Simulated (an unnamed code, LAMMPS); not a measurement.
# F in place of O at several sites of glassy 72B2O3-28MgO (mol %) (104 atoms)

Aim: make F in place of O at several sites of glassy 72B2O3-28MgO (mol %) (104 atoms), relax each, and compare their energies.

Method: Kohn-Sham DFT, PBE, PAW (set soft_2), plane waves, in the unnamed code.

### 1. The starting structure

The cell holds 104 atoms: 36 B, 7 Mg and 61 O. Its edges and angles: a = 10.403 Å, b = 10.403 Å, c = 10.403 Å, α = 90.0°, β = 90.0°, γ = 90.0°. 104 atoms (36 B, 7 Mg, 61 O) placed at random at 2.08 g/cm³, melted at 3000 K for 20 ps at fixed volume with the Buckingham and Coulomb pair potential of Guillot and Sator (Geochim. Cosmochim. Acta 71, 1249 (2007)) with the boron terms of Wang et al. (J. Non-Cryst. Solids 498, 294 (2018)). Quenched from 3000 K to 300 K at 20 K/ps and fixed volume, held 10 ps at zero pressure.

Limits known from the start: The quench rate of 20 K/ps far exceeds what a furnace or splat quench reaches, so expect more defects and frozen-in strain than in a real sample. The network of bonds at the start is that of the classical potential that made the cell, and needn't be the one that DFT or experiment would give. Only the Γ point is sampled, in a cell whose shortest periodic width is 10 Å.

### 2. Single point at the start

A single point comes first, to see the forces before anything moves.

The input, input.yaml:

```yaml
crystal:
  lattice:
    - [10.40289, 0.0, 0.0]
    - [0.0, 10.40289, 0.0]
    - [0.0, 0.0, 10.40289]
  atoms:
    - { symbol: B, position: [0.14536, 0.85299, 0.15566] }
    - { symbol: B, position: [0.45874, 0.50567, 0.97318] }
    - { symbol: B, position: [0.65459, 0.143, 0.17797] }
    - { symbol: B, position: [0.35102, 0.2027, 0.01175] }
    - { symbol: B, position: [0.91222, 0.35771, 0.82192] }
    - { symbol: B, position: [0.79717, 0.31354, 0.03771] }
    - { symbol: B, position: [0.41518, 0.67143, 0.77857] }
    - { symbol: B, position: [0.61509, 0.53609, 0.42121] }
    - { symbol: B, position: [0.02149, 0.03815, 0.79934] }
    - { symbol: B, position: [0.59134, 0.29491, 0.37361] }
    - { symbol: B, position: [0.02731, 0.06905, 0.05816] }
    - { symbol: B, position: [0.7056, 0.54674, 0.06784] }
    - { symbol: B, position: [0.64366, 0.7917, 0.7247] }
    - { symbol: B, position: [0.21818, 0.41818, 0.62809] }
    - { symbol: B, position: [0.5609, 0.15822, 0.58806] }
    - { symbol: B, position: [0.79687, 0.78582, 0.10841] }
    - { symbol: B, position: [0.6022, 0.91976, 0.50131] }
    - { symbol: B, position: [0.29073, 0.46032, 0.16987] }
    - { symbol: B, position: [0.37659, 0.11466, 0.2626] }
    - { symbol: B, position: [0.17985, 0.30605, 0.85002] }
    - { symbol: B, position: [0.02774, 0.24118, 0.24473] }
    - { symbol: B, position: [0.93329, 0.43065, 0.36423] }
    - { symbol: B, position: [0.05627, 0.03259, 0.3721] }
    - { symbol: B, position: [0.99078, 0.60234, 0.89102] }
    - { symbol: B, position: [0.30194, 0.3195, 0.39436] }
    - { symbol: B, position: [0.39862, 0.79767, 0.14382] }
    - { symbol: B, position: [0.43262, 0.71557, 0.39745] }
    - { symbol: B, position: [0.04697, 0.63796, 0.64628] }
    - { symbol: B, position: [0.82308, 0.8897, 0.35253] }
    - { symbol: B, position: [0.25626, 0.75968, 0.58748] }
    - { symbol: B, position: [0.57497, 0.94596, 0.02001] }
    - { symbol: B, position: [0.85221, 0.63763, 0.46573] }
    - { symbol: B, position: [0.84483, 0.28223, 0.57017] }
    - { symbol: B, position: [0.49821, 0.09949, 0.82593] }
    - { symbol: B, position: [0.08711, 0.63339, 0.13564] }
    - { symbol: B, position: [0.26615, 0.00405, 0.71045] }
    - { symbol: Mg, position: [0.83599, 0.97473, 0.5602] }
    - { symbol: Mg, position: [0.08593, 0.7684, 0.40053] }
    - { symbol: Mg, position: [0.76158, 0.1308, 0.7958] }
    - { symbol: Mg, position: [0.56863, 0.89027, 0.2624] }
    - { symbol: Mg, position: [0.80156, 0.53393, 0.70559] }
    - { symbol: Mg, position: [0.89202, 0.81773, 0.81118] }
    - { symbol: Mg, position: [0.3413, 0.94414, 0.44933] }
    - { symbol: O, position: [0.7527, 0.21714, 0.12099] }
    - { symbol: O, position: [0.8807, 0.34767, 0.46027] }
    - { symbol: O, position: [0.42954, 0.73194, 0.2532] }
    - { symbol: O, position: [0.7478, 0.7152, 0.76674] }
    - { symbol: O, position: [0.26272, 0.36857, 0.51225] }
    - { symbol: O, position: [0.01872, 0.18578, 0.12078] }
    - { symbol: O, position: [0.71939, 0.59215, 0.48232] }
    - { symbol: O, position: [0.86187, 0.7764, 0.43169] }
    - { symbol: O, position: [0.92022, 0.61644, 0.58311] }
    - { symbol: O, position: [0.27741, 0.90096, 0.62101] }
    - { symbol: O, position: [0.99656, 0.36528, 0.26962] }
    - { symbol: O, position: [0.78532, 0.43774, 0.08914] }
    - { symbol: O, position: [0.86536, 0.34327, 0.68986] }
    - { symbol: O, position: [0.56991, 0.16123, 0.71846] }
    - { symbol: O, position: [0.66326, 0.87586, 0.62433] }
    - { symbol: O, position: [0.02939, 0.67556, 0.7866] }
    - { symbol: O, position: [0.08156, 0.74392, 0.20606] }
    - { symbol: O, position: [0.12272, 0.51214, 0.63634] }
    - { symbol: O, position: [0.51989, 0.75607, 0.7668] }
    - { symbol: O, position: [0.40726, 0.58012, 0.87494] }
    - { symbol: O, position: [0.74256, 0.6633, 0.11848] }
    - { symbol: O, position: [0.14205, 0.04683, 0.74578] }
    - { symbol: O, position: [0.23922, 0.2461, 0.95143] }
    - { symbol: O, position: [0.56712, 0.26525, 0.50521] }
    - { symbol: O, position: [0.91946, 0.98164, 0.73079] }
    - { symbol: O, position: [0.70554, 0.94021, 0.40342] }
    - { symbol: O, position: [0.01908, 0.6322, 0.01696] }
    - { symbol: O, position: [0.26955, 0.82957, 0.12194] }
    - { symbol: O, position: [0.82408, 0.29057, 0.90567] }
    - { symbol: O, position: [0.80455, 0.8687, 0.21417] }
    - { symbol: O, position: [0.15737, 0.94951, 0.38952] }
    - { symbol: O, position: [0.07317, 0.16478, 0.34394] }
    - { symbol: O, position: [0.58971, 0.527, 0.00074] }
    - { symbol: O, position: [0.38359, 0.45421, 0.07142] }
    - { symbol: O, position: [0.38047, 0.04599, 0.77486] }
    [... 20 atom lines left out ...]
    - { symbol: O, position: [0.58466, 0.19946, 0.27967] }
    - { symbol: O, position: [0.98887, 0.05081, 0.92788] }
    - { symbol: O, position: [0.30541, 0.39606, 0.2853] }
    - { symbol: O, position: [0.91698, 0.49062, 0.85926] }
    - { symbol: O, position: [0.45824, 0.18891, 0.93325] }
    - { symbol: O, position: [0.25284, 0.35376, 0.74272] }
kpoints:
  mp_grid: { grid: [1, 1, 1] }
hamiltonian:
  xc: pbe
scf:
  occupations: { method: fermi_dirac, width: 0.025 }
output:
  forces: true
```

The run is started by

```console
> dft run input.yaml --threads 4 --pin off --max-ram 8192MiB --backend cpu --events-out ev --progress --plain --runs-dir out
```

Numbers of over 12 decimals in the logs are rounded to 6 here.

The program printed:

```text
[...]
Pseudopotentials: kind: paw
Pseudopotential: B, paw, valence charge 3, recommended cutoff 420 eV (normal), B.paw
Pseudopotential: Mg, paw, valence charge 10, recommended cutoff 420 eV (normal), Mg.paw
Pseudopotential: O, paw, valence charge 6, recommended cutoff 420 eV (normal), O.paw
[... 5 lines on functional and potentials left out ...]
Crystal: 104 atoms, lattice volume = 1125.802 Å³
Basis set: ecut = 420 eV, 22119 PW (Γ), exchange–correlation on 144×144×144 points (8 copies of the dense FFT grid, shifted against one another)
Bands: 376, of which v1, the nominal top of the filled ones, is band 272 counted from 1 (271 counted from 0)
Symmetry: 1 space group operations
Space group: P1 (ITA 1), of the structure as read, at distance tolerance 1.0e-4 Å
k-points: 1
[... 7 lines on functional and potentials left out ...]
Initial density: superposition of atomic densities (neutral atoms: chi_scale 0, normalization atom), corrected by the library's trained network
Initial wavefunctions: pseudopotential atomic-orbital guess
[...]
SCF iter   1: F=—  HF=-53775.858461 eV  |F-HF|=—  |Δ(HF+E_count)|=         —  Δρ=3.88e-3  dr2=1.99e-1  ethr=1.77e-3  ⟨swp⟩=6.0  Hψ=1613  notcnv=0  defer=73
preconditioner: auto → Resta (q_TF=auto, 2.417 Å⁻¹)  ε∞=3.1  [insulator: Δε(μ)=3.518 eV  Ē_g=16.726 eV  σ=0.025 eV  W_gap=1.00  n_scr=256 (ndim 8)  ℏωp=24.4 eV  f_vac=0.155  D(μ)=0.00/eV (n_scr^D=0)  ε∞_Penn≈3.1]
SCF iter   2: F=—  HF=-53775.838744 eV  |F-HF|=—  |Δ(HF+E_count)|=   1.97e-2  Δρ=1.96e-3  dr2=4.61e-2  ethr=3.65e-5  ⟨swp⟩=2.0  Hψ=605  notcnv=0  defer=96
SCF iter   3: F=—  HF=-53775.839106 eV  |F-HF|=—  |Δ(HF+E_count)|=   3.62e-4  Δρ=8.38e-4  dr2=1.04e-2  ethr=8.48e-6  ⟨swp⟩=3.0  Hψ=473  notcnv=0  defer=35
automatic band count: iteration 3 solves 315 bands in place of 376: the levels show a gap, and the empty bands left out lie too high to hold charge; the band table lists the bands solved (type scf.n_extra_bands for more)
SCF iter   4: F=—  HF=-53775.837559 eV  |F-HF|=—  |Δ(HF+E_count)|=   1.55e-3  Δρ=2.50e-4  dr2=8.63e-4  ethr=1.91e-6  ⟨swp⟩=2.0  Hψ=514  notcnv=0  defer=35
SCF iter   5: F=—  HF=-53775.837607 eV  |F-HF|=—  |Δ(HF+E_count)|=   4.83e-5  Δρ=1.69e-4  dr2=2.60e-4  ethr=1.59e-7  ⟨swp⟩=2.0  Hψ=551  notcnv=0  defer=35
SCF iter   6: F=—  HF=-53775.837596 eV  |F-HF|=—  |Δ(HF+E_count)|=   1.14e-5  Δρ=4.58e-5  dr2=2.09e-5  ethr=4.79e-8  ⟨swp⟩=3.0  Hψ=524  notcnv=0  defer=35
SCF iter   7: F=—  HF=-53775.839321 eV  |F-HF|=—  |Δ(HF+E_count)|=   1.73e-3  Δρ=1.95e-5  dr2=3.86e-6  ethr=3.84e-9  ⟨swp⟩=3.0  Hψ=588  notcnv=0  defer=35
SCF iter   8: F=—  HF=-53775.839322 eV  |F-HF|=—  |Δ(HF+E_count)|=   1.18e-6  Δρ=7.28e-6  dr2=5.23e-7  ethr=7.09e-10  ⟨swp⟩=3.0  Hψ=524  notcnv=0  defer=35
SCF iter   9: F=-53775.839323 eV  HF=-53775.839322 eV  |F-HF|=5.07e-8  |Δ(HF+E_count)|=   1.81e-7  Δρ=2.73e-6  dr2=8.44e-8  ethr=1.84e-11  ⟨swp⟩=5.0  Hψ=1117  notcnv=0
SCF 1 converged in 9 iterations: F = -53775.839323 eV  dr2 = 8.44e-8
[...]
SCF converged after 9 iterations
Free energy (F): -53775.839323 eV
Harris-Foulkes:  -53775.839322 eV  (|F-HF|=5.07e-8)
Internal energy: -53775.839323 eV  (E = F + TS)
E sigma→0 (E₀):  -53775.839323 eV
Fermi energy:    5.363793 eV
--- Per-component energies (eV) ---
[...]
Σ components = -53775.839323   (vs F -53775.839323, Δ=0.00e0)
--- Forces (eV/Å), atoms counted from 1 ---
  atom   1  B      0.88740915     0.79766005    -1.60804483
  atom   2  B      0.53657688     2.84228118     1.20144438
  atom   3  B      0.54595505     2.50742584    -1.55979030
  atom   4  B      0.53202401    -0.86841949    -1.38972023
[...]
atom 104  O     -0.05235639    -0.24461521     0.35332437
  max |Σ_I F_I| component: 1.30e-4 eV/Å
```

Elapsed: 19 s, on 4 threads of AMD EPYC 9R14 (Zen 4), shared host; peak memory 1.5 GiB.

The r.m.s. force at the start is 1.1 eV/Å.

### 3. Relaxation

With the cell held, the atoms are moved downhill towards a nearby minimum.

The input, input.yaml:

```yaml
crystal:
  lattice:
    - [10.40289, 0.0, 0.0]
    - [0.0, 10.40289, 0.0]
    - [0.0, 0.0, 10.40289]
  atoms:
    [... the 104 atom lines of step 2 ...]
kpoints:
  mp_grid: { grid: [1, 1, 1] }
hamiltonian:
  xc: pbe
scf:
  occupations: { method: fermi_dirac, width: 0.025 }
output:
  forces: true
relax:
  f_tol: 0.05
  max_steps: 120
```

The program printed:

```text
[...]
Crystal: 104 atoms, lattice volume = 1125.802 Å³
Basis set: ecut = 420 eV, 22119 PW (Γ), exchange–correlation on 144×144×144 points (8 copies of the dense FFT grid, shifted against one another)
Bands: 376, of which v1, the nominal top of the filled ones, is band 272 counted from 1 (271 counted from 0)
Symmetry: 1 space group operations
[...]
k-points: 1
[...]
SCF iter   1: F=—  HF=-53775.858462 eV  |F-HF|=—  |Δ(HF+E_count)|=         —  Δρ=3.88e-3  dr2=1.99e-1  ethr=1.77e-3  ⟨swp⟩=6.0  Hψ=1613  notcnv=0  defer=73
[...]
SCF iter   5: F=—  HF=-53775.839345 eV  |F-HF|=—  |Δ(HF+E_count)|=   6.50e-5  Δρ=1.68e-4  dr2=2.56e-4  ethr=1.58e-7  ⟨swp⟩=2.0  Hψ=551  notcnv=0  defer=96
SCF iter   6: F=-53775.839315 eV  HF=-53775.839313 eV  |F-HF|=1.76e-6  |Δ(HF+E_count)|=   3.19e-5  Δρ=4.64e-5  dr2=2.14e-5  ethr=1.15e-8  ⟨swp⟩=3.0  Hψ=1419  notcnv=0
SCF 1 converged in 6 iterations: F = -53775.839315 eV  dr2 = 2.14e-5
[...]
relax step   1: F+E_penalty+E_count = -53775.83931481 eV  Δ(F+E_penalty+E_count) = +0.000e0 eV  max|allowed force component| = 4.329e0 eV/Å  Δτ_max = 0.0000 Å  (6 SCF iters, dr2 threshold 6.25e-5 eV, accepted)
[...]
relax step   2: F+E_penalty+E_count = -53781.03347414 eV  Δ(F+E_penalty+E_count) = -5.194e0 eV  max|allowed force component| = 3.059e0 eV/Å  Δτ_max = 0.1947 Å  (6 SCF iters, dr2 threshold 1.00e-4 eV, accepted)
[...]
relax step   3: F+E_penalty+E_count = -53783.85504639 eV  Δ(F+E_penalty+E_count) = -2.822e0 eV  max|allowed force component| = 1.775e0 eV/Å  Δτ_max = 0.2000 Å  (7 SCF iters, dr2 threshold 1.00e-4 eV, accepted)
relax step   4: F+E_penalty+E_count = -53785.16086335 eV  Δ(F+E_penalty+E_count) = -1.306e0 eV  max|allowed force component| = 7.178e-1 eV/Å  Δτ_max = 0.1923 Å  (7 SCF iters, dr2 threshold 1.00e-4 eV, accepted)
relax step   5: F+E_penalty+E_count = -53785.76088114 eV  Δ(F+E_penalty+E_count) = -6.000e-1 eV  max|allowed force component| = 4.105e-1 eV/Å  Δτ_max = 0.2000 Å  (7 SCF iters, dr2 threshold 8.43e-5 eV, accepted)
relax step   6: F+E_penalty+E_count = -53785.92118360 eV  Δ(F+E_penalty+E_count) = -1.603e-1 eV  max|allowed force component| = 3.476e-1 eV/Å  Δτ_max = 0.1362 Å  (7 SCF iters, dr2 threshold 2.76e-5 eV, accepted)
relax step   7: F+E_penalty+E_count = -53786.07960335 eV  Δ(F+E_penalty+E_count) = -1.584e-1 eV  max|allowed force component| = 4.048e-1 eV/Å  Δτ_max = 0.2000 Å  (7 SCF iters, dr2 threshold 3.95e-5 eV, accepted)
relax step   8: F+E_penalty+E_count = -53786.19441061 eV  Δ(F+E_penalty+E_count) = -1.148e-1 eV  max|allowed force component| = 2.116e-1 eV/Å  Δτ_max = 0.0866 Å  (6 SCF iters, dr2 threshold 1.00e-4 eV, accepted)
relax step   9: F+E_penalty+E_count = -53786.32772473 eV  Δ(F+E_penalty+E_count) = -1.333e-1 eV  max|allowed force component| = 2.650e-1 eV/Å  Δτ_max = 0.2000 Å  (7 SCF iters, dr2 threshold 1.22e-5 eV, accepted)
relax step  10: F+E_penalty+E_count = -53786.40271279 eV  Δ(F+E_penalty+E_count) = -7.499e-2 eV  max|allowed force component| = 1.763e-1 eV/Å  Δτ_max = 0.2000 Å  (6 SCF iters, dr2 threshold 1.92e-5 eV, accepted)
relax step  11: F+E_penalty+E_count = -53786.44367151 eV  Δ(F+E_penalty+E_count) = -4.096e-2 eV  max|allowed force component| = 2.446e-1 eV/Å  Δτ_max = 0.1942 Å  (6 SCF iters, dr2 threshold 1.38e-5 eV, accepted)
relax step  12: F+E_penalty+E_count = -53786.46403064 eV  Δ(F+E_penalty+E_count) = -2.036e-2 eV  max|allowed force component| = 2.138e-1 eV/Å  Δτ_max = 0.2000 Å  (6 SCF iters, dr2 threshold 2.65e-5 eV, accepted)
relax step  13: F+E_penalty+E_count = -53786.44177980 eV  Δ(F+E_penalty+E_count) = +2.225e-2 eV  max|allowed force component| = 4.353e-1 eV/Å  Δτ_max = 0.1657 Å  (6 SCF iters, dr2 threshold 3.50e-5 eV, rejected (line search))
relax step  14: F+E_penalty+E_count = -53786.49245165 eV  Δ(F+E_penalty+E_count) = -2.842e-2 eV  max|allowed force component| = 1.572e-1 eV/Å  Δτ_max = 0.0807 Å  (9 SCF iters, accepted)
relax step  15: F+E_penalty+E_count = -53786.47433421 eV  Δ(F+E_penalty+E_count) = +1.812e-2 eV  max|allowed force component| = 2.698e-1 eV/Å  Δτ_max = 0.1000 Å  (6 SCF iters, dr2 threshold 1.33e-5 eV, rejected (line search))
relax step  16: F+E_penalty+E_count = -53786.50046143 eV  Δ(F+E_penalty+E_count) = -8.010e-3 eV  max|allowed force component| = 1.009e-1 eV/Å  Δτ_max = 0.0300 Å  (9 SCF iters, accepted)
relax step  17: F+E_penalty+E_count = -53786.50465017 eV  Δ(F+E_penalty+E_count) = -4.189e-3 eV  max|allowed force component| = 4.133e-2 eV/Å  Δτ_max = 0.0500 Å  (6 SCF iters, dr2 threshold 4.20e-6 eV, accepted)
[...]
relax step  18: F+E_penalty+E_count = -53786.50465085 eV  Δ(F+E_penalty+E_count) = -6.821e-7 eV  max|allowed force component| = 4.137e-2 eV/Å  Δτ_max = 0.0000 Å  (4 SCF iters, accepted)
SCF converged after 4 iterations
Free energy (F): -53786.504651 eV
[...]
Internal energy: -53786.504651 eV  (E = F + TS)
E sigma→0 (E₀):  -53786.504651 eV
Fermi energy:    5.305829 eV
[...]
Σ components = -53786.504651   (vs F -53786.504651, Δ=0.00e0)
--- Forces (eV/Å), atoms counted from 1 ---
  atom   1  B     -0.00754460    -0.02598883     0.01450299
  atom   2  B     -0.01152431     0.00107273    -0.02867906
  atom   3  B      0.00480269     0.01738583     0.00576919
  atom   4  B      0.01748208     0.00520919    -0.00917870
[...]
atom 104  O      0.00021303     0.00976392     0.00601336
  max |Σ_I F_I| component: 5.13e-5 eV/Å
--- Relaxed structure (18 steps of the walk, 16 accepted, 0 SCFs on fresh bases) ---
  F+E_penalty+E_count = -53786.50465085 eV   max|allowed force component| = 4.137e-2 eV/Å
  atoms:
    - { symbol: B, position: [0.166514, 0.844857, 0.134891] }
    - { symbol: B, position: [0.462248, 0.566171, 0.989072] }
    - { symbol: B, position: [0.642401, 0.189569, 0.170567] }
    - { symbol: B, position: [0.318939, 0.208539, -0.00575649] }
[...]
- { symbol: O, position: [0.228342, 0.310731, 0.718968] }
```

Elapsed: 94 s, on 4 threads; peak memory 1.6 GiB; 5.7 min of CPU time.

The relaxation converged after 18 steps, 10.7 eV below its start, with a largest force component of 0.041 eV/Å.

### 4. Single point at the relaxed geometry

One more single point at the end of the walk gives the fuller output and checks the residual forces.

The input, input.yaml:

```yaml
crystal:
  lattice:
    - [10.40289, 0.0, 0.0]
    - [0.0, 10.40289, 0.0]
    - [0.0, 0.0, 10.40289]
  atoms:
    - { symbol: B, position: [0.16651, 0.84486, 0.13489] }
    - { symbol: B, position: [0.46225, 0.56617, 0.98907] }
    - { symbol: B, position: [0.6424, 0.18957, 0.17057] }
    - { symbol: B, position: [0.31894, 0.20854, 0.99424] }
    - { symbol: B, position: [0.90804, 0.36099, 0.81935] }
    - { symbol: B, position: [0.75486, 0.35107, 0.01737] }
    [... 92 atom lines left out ...]
    - { symbol: O, position: [0.63421, 0.20392, 0.303] }
    - { symbol: O, position: [0.98841, 0.03092, 0.91804] }
    - { symbol: O, position: [0.32728, 0.44605, 0.2982] }
    - { symbol: O, position: [0.91609, 0.49628, 0.84705] }
    - { symbol: O, position: [0.41983, 0.17885, 0.9174] }
    - { symbol: O, position: [0.22834, 0.31073, 0.71897] }
kpoints:
  mp_grid: { grid: [1, 1, 1] }
hamiltonian:
  xc: pbe
scf:
  occupations: { method: fermi_dirac, width: 0.025 }
output:
  forces: true
  stress: true
  populations: true
  dos:
    method: { smearing: { sigma: 0.08 } }
    de: 0.1
    projected: { site_lists: { B: [B], Mg: [Mg], O: [O] } }
  eigenvalues: true
  write_density: true
  write_potential: true
  volumetric_format: npy
  elf: true
```

The program printed:

```text
[...]
Crystal: 104 atoms, lattice volume = 1125.802 Å³
Basis set: ecut = 420 eV, 22119 PW (Γ), exchange–correlation on 144×144×144 points (8 copies of the dense FFT grid, shifted against one another)
Bands: 376, of which v1, the nominal top of the filled ones, is band 272 counted from 1 (271 counted from 0)
Symmetry: 1 space group operations
[...]
k-points: 1
[...]
SCF iter   1: F=—  HF=-53786.499009 eV  |F-HF|=—  |Δ(HF+E_count)|=         —  Δρ=3.51e-3  dr2=1.25e-1  ethr=1.77e-3  ⟨swp⟩=6.0  Hψ=1613  notcnv=0  defer=71
[...]
SCF iter   9: F=-53786.504653 eV  HF=-53786.504653 eV  |F-HF|=1.92e-9  |Δ(HF+E_count)|=   9.31e-8  Δρ=2.24e-6  dr2=4.66e-8  ethr=1.84e-11  ⟨swp⟩=20.0  Hψ=3386  notcnv=0
SCF 1 converged in 9 iterations: F = -53786.504653 eV  dr2 = 4.66e-8
[...]
SCF converged after 9 iterations
Free energy (F): -53786.504653 eV
[...]
Internal energy: -53786.504653 eV  (E = F + TS)
E sigma→0 (E₀):  -53786.504653 eV
Fermi energy:    5.305712 eV
[...]
--- Forces (eV/Å), atoms counted from 1 ---
  atom   1  B     -0.00461645    -0.02713727     0.01393774
  atom   2  B     -0.01522017     0.00121620    -0.02820071
  atom   3  B      0.00474085     0.01505388     0.00477160
  atom   4  B      0.01758954     0.00539912    -0.00872453
  atom   5  B      0.00089976    -0.00988190    -0.01838228
  atom   6  B      0.00036703    -0.02692372    -0.00202668
  atom   7  B     -0.01796543    -0.01816381     0.01542034
  atom   8  B     -0.03137199    -0.00354418     0.00378827
  atom   9  B      0.00098702     0.00807321    -0.01083945
  atom  10  B     -0.00306899    -0.00372737     0.01951126
  atom  11  B      0.00913876    -0.02873508    -0.02427230
  atom  12  B     -0.02248712    -0.00383477    -0.02061541
  atom  13  B     -0.00864695     0.00128950    -0.00803235
  atom  14  B      0.00743357    -0.02253382     0.01471771
[...]
atom 103  O      0.00873358     0.00348855    -0.00067809
  atom 104  O      0.00080993     0.01057488     0.00515927
  max |Σ_I F_I| component: 5.87e-5 eV/Å
--- Stress (GPa, compression-positive) ---
        1.080743       0.805920       0.170029
        0.805920       1.013668      -0.026115
        0.170015      -0.026123      -2.222442
  P = ⅓ Tr σ = -0.0427 GPa (-0.427 kbar)
--- Band table (eV) ---
[...]
--- Löwdin populations: 104 sites ---
  site symbol       q [e]
     0      B      2.3440
     1      B      2.3332
     2      B      2.3372
[...]
103      O      6.4112
  spilling = 0.008486 (of n_electrons = 544.000000)
```

Wall time 11 s (4 threads); peak memory 1.6 GiB; 41 s of CPU time.

Read from the output:

| Item | Value |
| --- | --- |
| free energy | -53786.5047 eV |
| free energy per atom | -517.1779 eV/atom |
| SCF cycles | 9 |
| pressure | -0.04268 GPa |
| r.m.s. force component | 0.01384 eV/Å |
| longest force | 0.04893 eV/Å |
| Fermi energy | 5.306 eV |
| gap (highest filled to lowest empty level) | 4.642 eV |
| spilling of the projection | 0.008486 |

[end of part 1 of 4]

[Logs are printed without paths, hosts, clocks, repeated set-up lines and the standing remarks that a program may print on its own settings, such as how far it seeks lower states.]

[Hosts, paths, dates, database ids (printed as entryN), source tags and the programs' standing remarks are cut or masked in the printed files.]
